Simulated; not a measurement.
## Second-order optical response of BN

How strongly does BN double the frequency of light? The cell comes from an older database entry, whose edges can differ from later determinations, mostly by under a per cent.

Program: an electronic-structure code. Level of theory: DFT, PBE, plane-wave PAW, default files, scalar-relativistic, independent-particle optical response without local fields. Results are calculated unless marked as measured.

The database entry behind the starting cell has ideal inner coordinates that were not refined, so it need not match the best structure at ambient conditions.

## (1) The structure

Symmetry: P6_3mc, No. 186, hexagonal system. The conventional cell has a = 2.536 Å, b = 2.536 Å, c = 4.199 Å, α = 90.00°, β = 90.00°, γ = 120.00°. Nearest to N lie 4 B at 1.56 to 1.57 Å. B has 4 N at 1.56 to 1.57 Å nearest. Farther neighbours and most contacts between anions are not listed.

Coordinates:

```cif
data_structure
_symmetry_space_group_name_H-M 'P 1'
_symmetry_Int_Tables_number 1
_cell_length_a 2.5360
_cell_length_b 2.5360
_cell_length_c 4.1990
_cell_angle_alpha 90.000
_cell_angle_beta 90.000
_cell_angle_gamma 120.000
_cell_volume 23.39
loop_
_atom_site_label
_atom_site_type_symbol
_atom_site_fract_x
_atom_site_fract_y
_atom_site_fract_z
_atom_site_occupancy
N1 N 0.33333 0.66667 0.87500 1
N2 N 0.66667 0.33333 0.37500 1
B3 B 0.33333 0.66667 0.50000 1
B4 B 0.66667 0.33333 0.00000 1
```

## (2) Ground state and bands

The self-consistent density comes first; it also tells whether there is a gap, which decides the occupations and the need for a Drude term.

This step: DFT, PBE, plane-wave PAW, default files, scalar-relativistic, ground state.

Input file input.yaml:

```yaml
crystal:
  lattice:
    - [2.536, 0.0, 0.0]
    - [-1.268, 2.196240424, 0.0]
    - [0.0, 0.0, 4.199]
  atoms:
    - { symbol: "N", position: [0.3333333333, 0.6666666667, 0.875] }
    - { symbol: "N", position: [0.6666666667, 0.3333333333, 0.375] }
    - { symbol: B, position: [0.3333333333, 0.6666666667, 0.5] }
    - { symbol: B, position: [0.6666666667, 0.3333333333, 0.0] }
kpoints:
  mp_grid: { grid: [10, 10, 5] }
  band_path:
    path:
      - [[0.0, 0.0, 0.0], [0.5, 0.0, 0.0], [0.33333333, 0.33333333, 0.0], [0.0, 0.0, 0.0], [0.0, 0.0, 0.5], [0.5, 0.0, 0.5], [0.33333333, 0.33333333, 0.5], [0.0, 0.0, 0.5]]
      - [[0.5, 0.0, 0.5], [0.5, 0.0, 0.0]]
      - [[0.33333333, 0.33333333, 0.0], [0.33333333, 0.33333333, 0.5]]
    npoints: 6
scf:
  occupations: { method: fermi_dirac, width: 0.05 }
  n_extra_bands: 8
hamiltonian:
  xc: pbe
  pseudopotentials: { kind: paw }
output:
  forces: true
  stress: true
  populations: true
  write_bands: true
  write_density: true
  write_potential: true
  elf: true
  volumetric_format: npy
```

The run is started by

```console
$ dft run input.yaml --threads 4 --pin off --max-ram 8192MiB --backend cpu --events-out ev --progress --plain --runs-dir out
```

Numbers of over 12 decimals in the logs are rounded to 6 here.

What it wrote:

```text
[...]
Crystal: 4 atoms, lattice volume = 23.387 Å³
Basis set: ecut = 420 eV, 465 PW (Γ), exchange–correlation on 36×36×60 points (8 copies of the dense FFT grid, shifted against one another)
Bands: 16, of which v1, the nominal top of the filled ones, is band 8 counted from 1 (7 counted from 0)
[...]
Space group: P63mc (ITA 186), of the structure as read, at distance tolerance 2.9e-5 Å
k-points: 42 of 500 (time reversal used)
[...]
preconditioner: auto → none  [insulator: Δε(μ)=5.397 eV  Ē_g=20.199 eV  σ=0.050 eV  W_gap=1.00  n_scr=2 (ndim 8)  ℏωp=30.7 eV  f_vac=0.000  D(μ)=0.00/eV (n_scr^D=0)  ε∞_Penn≈3.3]
[...]
SCF 1 converged in 6 iterations: F = -1084.470725 eV  dr2 = 3.19e-11
[...]
SCF converged after 6 iterations
Free energy (F): -1084.470725 eV
[...]
Fermi energy:    14.175199 eV
[...]
```

Wall time 0.65 s (4 threads of Intel Xeon Platinum 8488C (Sapphire Rapids), shared host); peak memory 0.44 GiB; 2 s of CPU time.

This step gave:

* free energy: -1084.4707 eV
* Fermi energy: 14.18 eV
* gap by band count: 5.415 eV
* electrons: 16
* symmetry operations: 12
* pressure: 7.975 GPa
* gap on the k-mesh: 5.415 eV
* volume: 23.39 Å³
* gap on the path: 5.218 eV
* least direct gap on the path: 8.361 eV

There is a gap, 5.22 eV on the path. The cell is left with a pressure of 8.0 GPa and forces up to 0.06 eV/Å, as it stands unrelaxed at this level.

## (3) Spectrum

With the density converged, the vertical transitions are summed over the zone.

This step: DFT, PBE, plane-wave PAW, default files, scalar-relativistic, independent-particle optical response without local fields.

input.yaml, the sections that differ from step 2:

```yaml
kpoints:
  mp_grid: { grid: [10, 10, 5] }
scf:
  occupations: { method: fixed }
output:
  optics:
    e_range: [0, 20]
    de: 0.05
    sigma: 0.1
    nscf_kmesh: { grid: [12, 12, 6] }
    bands: { spectra_wanted_up_to: 20 }
# crystal, hamiltonian: as in step 2
```

What it wrote:

```text
[...]
Crystal: 4 atoms, lattice volume = 23.387 Å³
Basis set: ecut = 420 eV, 465 PW (Γ)
Bands: 12, of which v1, the nominal top of the filled ones, is band 8 counted from 1 (7 counted from 0)
Symmetry: 12 space group operations
[...]
k-points: 42 of 500 (time reversal used)
[...]
SCF iter   1: F=—  HF=-1084.470335 eV  |F-HF|=—  |Δ(HF+E_count)|=         —  Δρ=2.99e-3  dr2=1.07e-3  ethr=1.77e-3  ⟨swp⟩=4.7  Hψ=2399  notcnv=0  defer=66
[...]
SCF iter   7: F=-1084.470713 eV  HF=-1084.470713 eV  |F-HF|=2.27e-12  |Δ(HF+E_count)|=  5.10e-10  Δρ=9.50e-8  dr2=8.35e-13  ethr=1.00e-12  ⟨swp⟩=4.5  Hψ=2018  notcnv=0
SCF 1 converged in 7 iterations: F = -1084.470713 eV  dr2 = 8.35e-13
[...]
NSCF: frozen V_eff on 76 k-points
output.optics: what the bands over the 24 summed would add to eps1, eps2 and the energy-loss function is held between a lower and an upper bound (5 Lanczos steps). eps1, eps2 and their loss function (loss_summed_bands) are given on every row as the summed bands alone make them. Along an axis, on a row where the two bounds hold the loss function to about 1 % of the greater of itself and 0.5 % of |1/eps|, its cell (loss_completed) is given, with the completed eps1 and eps2 that it is formed of (a cell that is left empty reads nan in the table and null in the record). The two bounds hold it so along every axis on all 401 rows up to 20.000 eV. [rest of the remark cut]
SCF converged after 7 iterations
Free energy (F): -1084.470713 eV
[...]
Internal energy: -1084.470713 eV  (E = F + TS)
E sigma→0 (E₀):  -1084.470713 eV
Fermi energy:    11.493935 eV
[...]
--- Band table (eV; the first three rows and the last of 42) ---
  k-point 0: bands = [... 4 lower, 9.3605, 11.2472, 11.4939, 11.4939, 19.9482, 19.9482, 20.1246, 21.1760]
  k-point 1: bands = [... 4 lower, 9.5296, 9.9835, 11.2437, 11.2437, 20.2336, 20.2336, 20.6221, 21.1647]
  k-point 2: bands = [... 4 lower, 9.9999, 9.9999, 10.6480, 10.6480, 21.0033, 21.0033, 21.0458, 21.1359]
  k-point 41: bands = [... 4 lower, 3.6678, 4.5924, 8.0062, 8.4367, 20.1619, 20.8298, 21.6311, 23.2233]
```

It took 15 s on 4 threads; peak memory 0.75 GiB.

Reading the cycles: dr2 is the Hartree energy of the density residual (eV), the measure of convergence; HF is the Harris–Foulkes estimate of the energy, which meets the free energy F at convergence.

Read-outs, printed or worked out from the files:

| Property | Result |
| --- | --- |
| electronic dielectric constant ε∞, mean over x, y and z (by symmetry where fewer were run) | 4.708 |
| absorption onset, first axis (α over 10⁴ cm⁻¹, or the direct gap if that lies higher) | 8.508 eV |
| main peak of Im epsilon, first axis | 10.77 eV |
| least direct gap on the mesh | 8.361 eV |
| bands summed | 24 |
| spectra valid up to | 28.23 eV |
| program's estimate of the k-sum error in Im epsilon | 0.04 % |
| electrons in the f-sum | 12.79 |

Table of Im ε by photon energy; read off at these points:

| photon energy (eV) | E ∥ x or y | E ∥ z |
| --- | --- | --- |
| 8.00 | 0 | 0 |
| 8.50 | 0.0598 | 0.297 |
| 9.00 | 0.608 | 2.61 |
| 9.50 | 1.62 | 5.30 |
| 10.00 | 3.79 | 10.1 |
| 10.50 | 10.1 | 14.0 |
| 10.65 | 16.5 | 15.6 |
| 10.75 | 18.6 | 15.3 |
| 11.00 | 15.9 | 14.7 |
| 11.50 | 12.8 | 9.87 |
| 11.80 | 14.3 | 9.01 |
| 12.00 | 12.9 | 8.56 |
| 12.50 | 9.33 | 7.51 |
| 13.00 | 7.73 | 8.31 |
| 13.50 | 8.16 | 9.98 |
| 14.00 | 8.07 | 8.23 |
| 14.50 | 7.26 | 6.23 |
| 15.00 | 5.84 | 5.29 |
| 15.50 | 4.71 | 4.38 |
| 16.00 | 3.79 | 3.55 |
| 16.50 | 3.49 | 3.44 |
| 17.00 | 2.94 | 2.32 |
| 17.50 | 2.49 | 2.05 |
| 18.00 | 1.99 | 1.60 |
| 18.50 | 2.04 | 1.52 |
| 19.00 | 1.78 | 1.38 |
| 19.50 | 1.57 | 1.68 |
| 20.00 | 1.42 | 1.57 |

The Im ε (E ∥ x or y) has its highest peak at 10.8 eV. 

## (4) Second-order susceptibility

Perturbation theory gives the static χ(2) as a third derivative of the energy, with local fields and without empty bands; it vanishes with a centre of inversion.

This step: DFT, PBE, plane-wave PAW, default files, scalar-relativistic, static second-order response by perturbation theory.

Edit input.yaml of step 3 so:

```diff
@@ -17,8 +17,3 @@
   pseudopotentials: { kind: paw }
-output:
-  optics:
-    e_range: [0, 20]
-    de: 0.05
-    sigma: 0.1
-    nscf_kmesh: { grid: [12, 12, 6] }
-    bands: { spectra_wanted_up_to: 20 }
+dielectric:
+  raman: true
```

What it wrote:

```text
[...]
Crystal: 4 atoms, lattice volume = 23.387 Å³
Basis set: ecut = 420 eV, 465 PW (Γ), exchange–correlation on 36×36×60 points (8 copies of the dense FFT grid, shifted against one another)
Bands: 12, of which v1, the nominal top of the filled ones, is band 8 counted from 1 (7 counted from 0)
[...]
k-points: 141 of 500 (irreducible under 2 space group operations, time reversal used)
[...]
SCF 1 converged in 7 iterations: F = -1084.470725 eV  dr2 = 7.30e-13
[...]
DFPT response loops at Γ: preconditioner auto → none (the input reference at scf.mixing.eps_inf says where Resta's filter doesn't serve); β = 0.50; Broyden in place of MSR1
[...]
Bands: 9, of which v1, the nominal top of the filled ones, is band 8 counted from 1 (7 counted from 0)
k-points: 224 of 1568 (irreducible under 4 space group operations, time reversal used)
[...]
SCF 1 converged in 5 iterations: F = -1084.476072 eV  dr2 = 4.00e-11
[...]
SCF converged after 7 iterations
Free energy (F): -1084.470725 eV
[...]
Fermi energy:    11.493933 eV
[...]
ε∞ (high-frequency dielectric tensor):
[...]
solved inside a basis spanned on kpoints, on 14×14×8 k-points: ε∞ is read to err by 1.2e-2, Z* by 7.4e-3 e (field_mesh: kpoints solves on kpoints); Z* is corrected for what the basis lacks
[...]
```

It took 62 s on 4 threads; peak memory 1.5 GiB; 3.9 min of CPU time.

Read-outs, printed or worked out from the files:

```
largest chi(2) component at low energy : 5.398 pm/V
```

Static second-order susceptibility; symmetry ties some of these components together. Chi2, by row:

| component | χ(2) (pm/V) | d (pm/V) |
| --- | --- | --- |
| xxz | -2.75 | -1.38 |
| yyz | -2.75 | -1.38 |
| zzz | 5.4 | 2.7 |

## (5) What came out

```json
{"gap on the path": "5.22 eV", "least direct gap on the path": "8.36 eV", "electronic dielectric constant ε∞, mean over x, y and z (by symmetry where fewer were run) (independent particles)": "4.71", "absorption onset, first axis (α over 10⁴ cm⁻¹, or the direct gap if that lies higher)": "8.51 eV", "main peak of Im epsilon, first axis": "10.8 eV", "largest chi(2) component at low energy (second-order susceptibility)": "5.40 pm/V"}
```

**Reading.** The largest component at low energy is 5.40 pm/V. In the base spectrum excitons and phonon-assisted transitions are missing, and so are local fields; PBE gaps are as a rule too small, which pulls the onset down and ε∞ up. In the base run ε includes the program's bounded estimate of what the bands above those summed add.

[Logs are printed without paths, hosts, clocks, repeated set-up lines and the standing remarks that a program may print on its own settings, such as how far it seeks lower states.]

[Hosts, paths, dates, database ids (printed as entryN), source tags and the programs' standing remarks are cut or masked in the printed files.]
